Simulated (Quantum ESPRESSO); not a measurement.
# ZrC (Fm-3m): phonons by level of theory, part 2 of 6

How much do the vibrations of ZrC (Fm-3m) move from one level of theory to another?

Quantum ESPRESSO 7.5; DFT LDA, scalar-relativistic, plane waves, PseudoDojo norm-conserving pseudopotentials.

So far. Step 5 (Zone-centre response): The acoustic modes at Γ come out as far as 0.5 cm⁻¹ from zero, where they should vanish, a small numerical error.

The database entry behind the starting cell differs from later determinations by our own check (an axis about 0.7 % long against later determinations), so it need not match the best structure at ambient conditions.

## (6) Zone-centre analysis

A rigid shift of the crystal must cost nothing, but grids and finite bases break this; the acoustic sum rule is imposed before the matrix is diagonalised again.

Contents of dynmat.in:

```
&INPUT
  fildyn = 'g.dyn'
  asr    = 'simple'
  fileig = 'dynmat.eig'
/
```

Started as:

```console
> dynmat.x -in dynmat.in > dynmat.out
```

What it wrote:

```text
[banner, memory and clock lines left out]
Program DYNMAT v.7.5

     Reading Dynamical Matrix from file g.dyn
     ...Force constants read
     ...epsilon and Z* not read (not found on file)
     A direction for q was not specified:TO-LO splitting will be absent

     Polarizability (A^3 units)
     multiply by 1.000000 for Clausius-Mossotti correction
         0.000000    0.000000    0.000000
         0.000000    0.000000    0.000000
         0.000000    0.000000    0.000000

     IR activities are in (D/A)^2/amu units

# mode   [cm-1]    [THz]      IR
    1      0.00    0.0000    0.0000
    2      0.00    0.0000    0.0000
    3      0.00    0.0000    0.0000
    4    448.38   13.4422    0.0000
    5    448.38   13.4422    0.0000
    6    448.38   13.4422    0.0000
```

Run time: 0.46 s. Hardware: 1 thread of Arm Neoverse V1, shared host.

Unit eigenvectors of the mass-weighted matrix after the sum rule; no LO-TO term. Modes at Γ, with each element's share of the kinetic energy:

```tsv
mode	frequency (cm⁻¹)	symmetry	Zr %	C %
1	0.0	acoustic	88	12
2	0.0	acoustic	88	12
3	0.0	acoustic	88	12
4	448.4	T1u	12	88
5	448.4	T1u	12	88
6	448.4	T1u	12	88
```

Displacements in mode 5 (448.4 cm⁻¹), the largest set to 1:
```
Zr1  0.00  0.00 -0.13
C2   0.00  0.00  1.00
```

The rule moves no optical mode by more than 0.1 cm⁻¹.

## (7) Relaxation, PBEsol, PseudoDojo NC

Each level has its own equilibrium cell, and frequencies belong to that cell.

The potential files change with the level, under the same file names as before.

This step: DFT PBEsol, scalar-relativistic, plane waves, PseudoDojo norm-conserving pseudopotentials (Quantum ESPRESSO 7.5).

Contents of relax.in:

```
&CONTROL
  calculation   = 'vc-relax'
  prefix        = 'x'
  outdir        = './tmp'
  pseudo_dir    = './pseudo'
  tprnfor       = .true.
  tstress       = .true.
  forc_conv_thr = 2.0d-05
  etot_conv_thr = 1.0d-07
  nstep         = 40
/
&SYSTEM
  ibrav       = 2
  celldm(1)   = 8.77484623
  nat         = 2
  ntyp        = 2
  ecutwfc     = 98
  occupations = 'smearing'
  smearing    = 'mv'
  degauss     = 0.02
/
&ELECTRONS
  conv_thr         = 1.0d-11
  mixing_beta      = 0.7
  electron_maxstep = 100
/
&IONS
/
&CELL
  press_conv_thr = 0.2
/
ATOMIC_SPECIES
 Zr     91.2240  Zr.upf
 C      12.0110  C.upf
ATOMIC_POSITIONS crystal
 Zr     0.500000000   0.500000000   0.500000000
 C      0.000000000   0.000000000   0.000000000
K_POINTS automatic
 16 16 16 0 0 0
```

Started as:

```console
> OMP_NUM_THREADS=1 mpirun -n 4 pw.x -nk 4 -in relax.in > relax.out
```

What it wrote:

```text
[banners, grids, parts of the stress and lines that vanish by symmetry left out]
[banner, memory and clock lines left out]
Program PWSCF v.7.5

[...]
kinetic-energy cutoff     =      98.0000  Ry
     charge density cutoff     =     392.0000  Ry
     scf convergence threshold =      1.0E-11
[...]
energy convergence thresh.=      1.0E-07
     force convergence thresh. =      2.0E-05
     press convergence thresh. =      2.0E-01
     Exchange-correlation= PBESOL
                           (   1   4  10   8   0   0   0)
[...]
48 Sym. Ops., with inversion, found
[...]
number of k points=   145  Marzari-Vanderbilt smearing, width (Ry)=  0.0200
[...]
End of self-consistent calculation
[...]
the Fermi energy is    15.4865 ev
!    total energy              =    -113.34009920 Ry
[...]
press convergence thresh. =      2.0E-01
     Exchange-correlation= PBESOL
                           (   1   4  10   8   0   0   0)
[...]
48 Sym. Ops., with inversion, found
[...]
number of k points=   145  Marzari-Vanderbilt smearing, width (Ry)=  0.0200
[...]
c_bands:  1 eigenvalues not converged
     c_bands:  1 eigenvalues not converged
     c_bands:  1 eigenvalues not converged
[...]
End of self-consistent calculation
[...]
the Fermi energy is    15.1794 ev
!    total energy              =    -113.34053324 Ry
[...]
convergence has been achieved in  28 iterations
[...]
atom    1 type  1   force =     0.00000000    0.00000000    0.00000000
     atom    2 type  2   force =    -0.00000000   -0.00000000   -0.00000000
     Total force =     0.000000     Total SCF correction =     0.000000
[...]
total   stress  (Ry/bohr**3)                   (kbar)     P=        0.00
[...]
XML data file, charge density, pseudopotentials, collected wavefunctions
```

It took 2.1 min on 4 MPI ranks; 8.2 min of CPU time.

Step by step:

```tsv
step	energy less that of the first step (eV)	largest force (eV/Å)	pressure (GPa)	volume (Å³)
1	0.0000	0.0000	4.30	25.03
2	-0.0056	0.0000	-0.99	25.58
3	-0.0059	0.0000	-0.03	25.48
4	-0.0059	0.0000	0.00	25.48
5	-0.0059	0.0000	0.00	25.48
```

```tsv
conventional cell, symmetrised	before	after	change
a (Å)	4.643	4.671	+0.6 %
b (Å)	4.643	4.671	+0.6 %
c (Å)	4.643	4.671	+0.6 %
volume (Å³/atom)	12.52	12.74	+1.8 %
```

Final coordinates:

```
CELL_PARAMETERS angstrom
-2.33541 0.00000 2.33541
0.00000 2.33541 2.33541
-2.33541 2.33541 0.00000
ATOMIC_POSITIONS crystal
Zr 0.50000 0.50000 0.50000
C 0.00000 0.00000 0.00000
```

Numbers from this step:

- volume per atom: 12.74 Å³
- pressure: 0 GPa

The volume changes by +1.8 % from the cell with which this run began.

## (8) Self-consistent run for the response, PBEsol, PseudoDojo NC

Contents of scf.in:

```
&CONTROL
  calculation = 'scf'
  prefix      = 'x'
  outdir      = './tmp'
  pseudo_dir  = './pseudo'
  tprnfor     = .true.
  tstress     = .true.
/
&SYSTEM
  ibrav       = 2
  celldm(1)   = 8.82656567
  nat         = 2
  ntyp        = 2
  ecutwfc     = 82.0
  occupations = 'smearing'
  smearing    = 'mv'
  degauss     = 0.02
/
&ELECTRONS
  conv_thr         = 1.0d-12
  mixing_beta      = 0.7
  electron_maxstep = 100
/
ATOMIC_SPECIES
 Zr     91.2240  Zr.upf
 C      12.0110  C.upf
ATOMIC_POSITIONS crystal
 Zr     0.500000000   0.500000000   0.500000000
 C      0.000000000   0.000000000   0.000000000
K_POINTS automatic
 16 16 16 0 0 0
```

Started as:

```console
> OMP_NUM_THREADS=1 mpirun -n 4 pw.x -nk 4 -in scf.in > scf.out
```

What it wrote:

```text
[banners, grids, parts of the stress and lines that vanish by symmetry left out]
[banner, memory and clock lines left out]
Program PWSCF v.7.5

[...]
kinetic-energy cutoff     =      82.0000  Ry
     charge density cutoff     =     328.0000  Ry
     scf convergence threshold =      1.0E-12
[...]
Exchange-correlation= PBESOL
                           (   1   4  10   8   0   0   0)
[...]
48 Sym. Ops., with inversion, found
[...]
number of k points=   145  Marzari-Vanderbilt smearing, width (Ry)=  0.0200
[...]
End of self-consistent calculation
[...]
the Fermi energy is    15.1795 ev
!    total energy              =    -113.34047683 Ry
[...]
convergence has been achieved in  17 iterations
[...]
atom    1 type  1   force =    -0.00000000   -0.00000000   -0.00000000
     atom    2 type  2   force =     0.00000000    0.00000000    0.00000000
     Total force =     0.000000     Total SCF correction =     0.000000
[...]
total   stress  (Ry/bohr**3)                   (kbar)     P=       -0.59
[...]
XML data file, charge density, pseudopotentials, collected wavefunctions
```

Run time: 25 s. Hardware: 4 MPI ranks; 1.7 min of CPU time.

Read from the output:

| Property | Result |
| --- | --- |
| pressure | -0.059 GPa |

## (9) Linear response at Γ, PBEsol, PseudoDojo NC

It starts from a fresh copy of the ground state of step 8.

Contents of ph.in:

```
phonons
&INPUTPH
  prefix       = 'x'
  outdir       = './tmp'
  fildyn       = 'g.dyn'
  tr2_ph       = 1.0d-18
  alpha_mix(1) = 0.4
  nmix_ph      = 8
/
0.000000000000 0.000000000000 0.000000000000
```

Started as:

```console
> OMP_NUM_THREADS=1 mpirun -n 4 ph.x -nk 4 -in ph.in > ph.out
```

What it wrote:

```text
[banners, grids, parts of the stress and lines that vanish by symmetry left out]
[banner, memory and clock lines left out]
Program PHONON v.7.5

[...]
Exchange-correlation= PBESOL
                           (   1   4  10   8   0   0   0)
[...]
kinetic-energy cut-off    =      82.0000  Ry
     charge density cut-off    =     328.0000  Ry
     convergence threshold     =      1.0E-18
[...]
Exchange-correlation= PBESOL
                           (   1   4  10   8   0   0   0)
[...]
q = (   0.0000000   0.0000000   0.0000000 )
     49 Sym.Ops. (with q -> -q+G )
     G cutoff =  647.2881  (  17153 G-vectors)     FFT grid: ( 36, 36, 36)
     number of k points=   145  Marzari-Vanderbilt smearing, width (Ry)=  0.0200
[...]
Mode symmetry, O_h (m-3m)  point group:
[...]
Representation #   1 modes #   1   2   3
[...]
End of self-consistent calculation
     Convergence has been achieved
     Representation #   2 modes #   4   5   6
[...]
End of self-consistent calculation
     Convergence has been achieved
[...]
q = (    0.000000000   0.000000000   0.000000000 )
[...]
freq (    1) =      -0.231137 [THz] =      -7.709906 [cm-1]
     freq (    2) =      -0.231137 [THz] =      -7.709906 [cm-1]
     freq (    3) =      -0.231137 [THz] =      -7.709906 [cm-1]
     freq (    4) =      13.214312 [THz] =     440.781990 [cm-1]
     freq (    5) =      13.214312 [THz] =     440.781990 [cm-1]
     freq (    6) =      13.214312 [THz] =     440.781990 [cm-1]
[...]
Mode symmetry, O_h (m-3m)  point group:
     freq (   1-   3) =         -7.7  [cm-1]   --> T_1u G_15  G_4- I
     freq (   4-   6) =        440.8  [cm-1]   --> T_1u G_15  G_4- I
```

Run time: 3.5 min. Hardware: 4 MPI ranks; 14 min of CPU time.

Numbers from this step:

| Item | Value |
| --- | --- |
| largest acoustic frequency at the zone centre before the sum rule | -7.71 cm⁻¹ |
| highest optical zone-centre mode (no LO-TO term) | 440.8 cm⁻¹ |
| lowest optical zone-centre mode | 440.8 cm⁻¹ |

The acoustic modes at Γ come out as far as 7.7 cm⁻¹ from zero, where they should vanish, a small numerical error.

## (10) Modes with the sum rule, PBEsol, PseudoDojo NC

dynmat.in is that of step 6.

Started as:

```console
> dynmat.x -in dynmat.in > dynmat.out
```

What it wrote:

```text
[banner, memory and clock lines left out]
Program DYNMAT v.7.5

     Reading Dynamical Matrix from file g.dyn
     ...Force constants read
     ...epsilon and Z* not read (not found on file)
     A direction for q was not specified:TO-LO splitting will be absent

     Polarizability (A^3 units)
     multiply by 1.000000 for Clausius-Mossotti correction
         0.000000    0.000000    0.000000
         0.000000    0.000000    0.000000
         0.000000    0.000000    0.000000

     IR activities are in (D/A)^2/amu units

# mode   [cm-1]    [THz]      IR
    1      0.00    0.0000    0.0000
    2      0.00    0.0000    0.0000
    3      0.00    0.0000    0.0000
    4    440.93   13.2189    0.0000
    5    440.93   13.2189    0.0000
    6    440.93   13.2189    0.0000
```

Run time: 0.46 s. Hardware: 1 thread.

Numbers from this step:

- highest optical zone-centre mode (no LO-TO term): 440.9 cm⁻¹
- lowest optical zone-centre mode: 440.9 cm⁻¹

Unit eigenvectors of the mass-weighted matrix after the sum rule; no LO-TO term. The modes at Γ (shares of kinetic energy by element, %):

```tsv
mode	frequency (cm⁻¹)	symmetry	Zr %	C %
1	0.0	acoustic	88	12
2	0.0	acoustic	88	12
3	0.0	acoustic	88	12
4	440.9	T1u	12	88
5	440.9	T1u	12	88
6	440.9	T1u	12	88
```

With PBEsol and PseudoDojo NC the highest optical mode lies at 441 cm⁻¹, -1.7 % from the first level, in a cell 1.8 % larger.

## (11) Check by a frozen phonon, PBEsol, PseudoDojo NC

The atoms are moved along one mode, by 0.015 Å at most in any Cartesian component, and the restoring forces give its frequency without the response code: a check of the response kernel of this functional.

Contents of frozen.in:

```
&CONTROL
  calculation = 'scf'
  prefix      = 'x'
  outdir      = './tmp'
  pseudo_dir  = './pseudo'
  tprnfor     = .true.
/
&SYSTEM
  ibrav       = 2
  celldm(1)   = 8.82656567
  nat         = 2
  ntyp        = 2
  ecutwfc     = 82.0
  occupations = 'smearing'
  smearing    = 'mv'
  degauss     = 0.02
/
&ELECTRONS
  conv_thr         = 1.0d-11
  mixing_beta      = 0.7
  electron_maxstep = 100
/
ATOMIC_SPECIES
 Zr     91.2240  Zr.upf
 C      12.0110  C.upf
ATOMIC_POSITIONS crystal
 Zr     0.500422851   0.499577149   0.500422851
 C     -0.003211429   0.003211429  -0.003211429
K_POINTS automatic
 16 16 16 0 0 0
```

Started as:

```console
> OMP_NUM_THREADS=1 mpirun -n 4 pw.x -nk 4 -in frozen.in > frozen.out
```

What it wrote:

```text
[banner, memory and clock lines left out]
Program PWSCF v.7.5

     G-vector sticks info

     bravais-lattice index     =            2
     lattice parameter (alat)  =       8.8266  a.u.
     unit-cell volume          =     171.9156 (a.u.)^3
     number of atoms/cell      =            2
     number of atomic types    =            2
     number of electrons       =        16.00
     number of Kohn-Sham states=           12
     kinetic-energy cutoff     =      82.0000  Ry
     charge density cutoff     =     328.0000  Ry
     scf convergence threshold =      1.0E-11
     mixing beta               =       0.7000
     number of iterations used =            8  plain     mixing
     Exchange-correlation= PBESOL
                           (   1   4  10   8   0   0   0)

     celldm(1)=   8.826566  celldm(2)=   0.000000  celldm(3)=   0.000000
     celldm(4)=   0.000000  celldm(5)=   0.000000  celldm(6)=   0.000000

     crystal axes: (cart. coord. in units of alat)
               a(1) = (  -0.500000   0.000000   0.500000 )
               a(2) = (   0.000000   0.500000   0.500000 )
               a(3) = (  -0.500000   0.500000   0.000000 )

     reciprocal axes: (cart. coord. in units 2 pi/alat)
               b(1) = ( -1.000000 -1.000000  1.000000 )
               b(2) = (  1.000000  1.000000  1.000000 )
               b(3) = ( -1.000000  1.000000 -1.000000 )

     PseudoPot. # 1 for Zr read from file:
     ./pseudo/Zr.upf
     Pseudo is Norm-conserving + core correction, Zval = 12.0
     Using radial grid of 1604 points,  6 beta functions with:
                l(1) =   0
                l(2) =   0
                l(3) =   1
                l(4) =   1
                l(5) =   2
                l(6) =   2

     PseudoPot. # 2 for C  read from file:
     ./pseudo/C.upf
     Pseudo is Norm-conserving + core correction, Zval =  4.0
     Using radial grid of 1248 points,  4 beta functions with:
                l(1) =   0
                l(2) =   0
                l(3) =   1
                l(4) =   1

     atomic species   valence    mass     pseudopotential
     Zr               12.00    91.22400     Zr( 1.00)
     C                 4.00    12.01100     C ( 1.00)

      8 Sym. Ops. (no inversion) found

   Cartesian axes

     site n.     atom                  positions (alat units)
         1        Zr     tau(   1) = (  -0.5004229   0.5000000   0.5000000  )
         2        C      tau(   2) = (   0.0032114   0.0000000   0.0000000  )

     number of k points=   349  Marzari-Vanderbilt smearing, width (Ry)=  0.0200

     Number of k-points >= 100: set verbosity='high' to print them.

     Dense  grid:    17153 G-vectors     FFT dimensions: (  36,  36,  36)

     Initial potential from superposition of free atoms

     starting charge      15.9978, renormalised to      16.0000
     Starting wfcs are   14 randomized atomic wfcs

     per-process dynamical memory:    51.1 Mb

     Self-consistent Calculation

     iteration #  1     ecut=    82.00 Ry     beta= 0.70
     Davidson diagonalization with overlap
     ethr =  1.00E-02,  avg # of iterations =  2.1

     total energy              =    -113.04080325 Ry
     estimated scf accuracy    <       0.56189524 Ry

     iteration #  2     ecut=    82.00 Ry     beta= 0.70
     Davidson diagonalization with overlap
     ethr =  3.51E-03,  avg # of iterations =  3.8

     total energy              =    -113.15918146 Ry
     estimated scf accuracy    <       1.11604763 Ry

     iteration #  3     ecut=    82.00 Ry     beta= 0.70
     Davidson diagonalization with overlap
     ethr =  3.51E-03,  avg # of iterations =  2.5

     total energy              =    -113.33533588 Ry
     estimated scf accuracy    <       0.00995093 Ry

     iteration #  4     ecut=    82.00 Ry     beta= 0.70
     Davidson diagonalization with overlap
     ethr =  6.22E-05,  avg # of iterations =  4.4

     total energy              =    -113.34019213 Ry
     estimated scf accuracy    <       0.00108876 Ry

     iteration #  5     ecut=    82.00 Ry     beta= 0.70
     Davidson diagonalization with overlap
     ethr =  6.80E-06,  avg # of iterations =  3.2

     total energy              =    -113.34018053 Ry
     estimated scf accuracy    <       0.00220929 Ry

     iteration #  6     ecut=    82.00 Ry     beta= 0.70
     Davidson diagonalization with overlap
     ethr =  6.80E-06,  avg # of iterations =  2.1

     total energy              =    -113.34035273 Ry
     estimated scf accuracy    <       0.00014090 Ry

     iteration #  7     ecut=    82.00 Ry     beta= 0.70
     Davidson diagonalization with overlap
     ethr =  8.81E-07,  avg # of iterations =  3.6

     total energy              =    -113.34039700 Ry
     estimated scf accuracy    <       0.00000734 Ry

     iteration #  8     ecut=    82.00 Ry     beta= 0.70
     Davidson diagonalization with overlap
     ethr =  4.59E-08,  avg # of iterations =  2.2

     total energy              =    -113.34039488 Ry
     estimated scf accuracy    <       0.00000518 Ry

     iteration #  9     ecut=    82.00 Ry     beta= 0.70
     Davidson diagonalization with overlap
     ethr =  3.24E-08,  avg # of iterations =  2.5

     total energy              =    -113.34039642 Ry
     estimated scf accuracy    <       0.00000092 Ry

     iteration # 10     ecut=    82.00 Ry     beta= 0.70
     Davidson diagonalization with overlap
     ethr =  5.74E-09,  avg # of iterations =  1.1

     total energy              =    -113.34039650 Ry
     estimated scf accuracy    <       0.00000006 Ry

     iteration # 11     ecut=    82.00 Ry     beta= 0.70
     Davidson diagonalization with overlap
     ethr =  3.76E-10,  avg # of iterations =  3.1

     total energy              =    -113.34039651 Ry
     estimated scf accuracy    <          3.5E-09 Ry

     iteration # 12     ecut=    82.00 Ry     beta= 0.70
     Davidson diagonalization with overlap
     ethr =  2.18E-11,  avg # of iterations =  3.4

     total energy              =    -113.34039651 Ry
     estimated scf accuracy    <          8.7E-10 Ry

     iteration # 13     ecut=    82.00 Ry     beta= 0.70
     Davidson diagonalization with overlap
     ethr =  5.41E-12,  avg # of iterations =  1.2

     total energy              =    -113.34039651 Ry
     estimated scf accuracy    <          2.0E-10 Ry

     iteration # 14     ecut=    82.00 Ry     beta= 0.70
     Davidson diagonalization with overlap
     ethr =  1.25E-12,  avg # of iterations =  2.0

     total energy              =    -113.34039651 Ry
     estimated scf accuracy    <          4.3E-11 Ry

     iteration # 15     ecut=    82.00 Ry     beta= 0.70
     Davidson diagonalization with overlap
     ethr =  2.68E-13,  avg # of iterations =  2.7

     End of self-consistent calculation

     Number of k-points >= 100: set verbosity='high' to print the bands.

     the Fermi energy is    15.1808 ev

!    total energy              =    -113.34039651 Ry
     estimated scf accuracy    <          1.6E-12 Ry
     smearing contrib. (-TS)   =       0.00005888 Ry
     internal energy E=F+TS    =    -113.34045539 Ry

     The total energy is F=E-TS. E is the sum of the following terms:
     one-electron contribution =      -6.50939195 Ry
     hartree contribution      =      12.34221558 Ry
     xc contribution           =     -24.21203409 Ry
     ewald contribution        =     -94.96124493 Ry

     convergence has been achieved in  15 iterations

     Forces acting on atoms (cartesian axes, Ry/au):

     atom    1 type  1   force =     0.00500468    0.00000000    0.00000000
     atom    2 type  2   force =    -0.00500468    0.00000000    0.00000000

     Total force =     0.007078     Total SCF correction =     0.000000

     XML data file, charge density, pseudopotentials, collected wavefunctions
```

Run time: 51 s. Hardware: 4 MPI ranks.

Numbers from this step:

| Item | Value |
| --- | --- |
| frequency from the forces | 440.7 cm⁻¹ |
| frequency from linear response | 440.9 cm⁻¹ |

The forces give 440.7 cm⁻¹ against 440.9 cm⁻¹ from linear response after the sum rule.

(Part 2 of 6 ends here.)

[Host names and launcher messages were left out of these logs when they were recorded.]

[Logs are printed without paths, hosts, clocks, repeated set-up lines and the standing remarks that a program may print on its own settings, such as how far it seeks lower states.]

[Hosts, paths, dates, database ids (printed as entryN), source tags and the programs' standing remarks are cut or masked in the printed files.]
